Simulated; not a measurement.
Records of electronic-structure calculations. Some values are withheld and marked by numbers in brackets.

**Au_Li in BaLiF3 from one Python script**

The cell holds 80 atoms: 16 Ba, 15 Li, 48 F and 1 Au. Its edges and angles: a = 11.197 Å, b = 11.197 Å, c = 11.197 Å, α = 60.0°, β = 60.0°, γ = 60.0°. It derives from BaLiF3 (space group Pm-3m). Nearest the centre at fractional (0.125, 0.625, 0.625): Au33 at 0.00 Å, F38 at 1.98 Å, F36 at 1.98 Å, F40 at 1.98 Å, F37 at 1.98 Å, F39 at 1.98 Å, F35 at 1.98 Å, Ba21 at 3.43 Å.

* method: plane-wave PAW DFT, PBEsol; Python script: charge states of a defect supercell, host, and levels with image-charge correction and alignment
* program: unnamed code
* settings: 1x1x1 shifted 0.25 0.25 0.25 k-mesh, twin task dl-35af5bef3d4bc981
* cost: 1 run, 21 min in all on 4 threads of Arm Neoverse V2, shared host (the runs of this entry)
* notes: The program calls the alignment of potentials doubtful for this cell, and part of the corrections rests on it. Only the listed charges were run, so further levels can’t show. What this leaves open: one k-point off the zone centre stands for the whole zone; PBEsol makes the gap too small and tends to spread out bound carriers; where a gas molecule sets a chemical potential or the host’s formation energy, its binding is uncorrected; spin–orbit coupling, which can matter with heavy atoms, is left out.
* gap of the host: [1]
* level (plus 1/0): 2.27 eV from the valence top
* level (0/minus 1): [2]

Fill in the bracketed values.

[1] gap of the host (BaLiF3): 6.61 eV. Between neighbouring charges the script places (+1/0) at 2.27 and (0/−1) at 5.34 eV above the valence top, in a gap of 6.61 eV.
[2] level (0/minus 1) (Ba16Li15AuF48 (Au_Li)): 5.34 eV from the valence top. Between neighbouring charges the script places (+1/0) at 2.27 and (0/−1) at 5.34 eV above the valence top, in a gap of 6.61 eV.

[Hosts, paths, dates, database ids (printed as entryN), source tags and the programs' standing remarks are cut or masked in the printed files.]
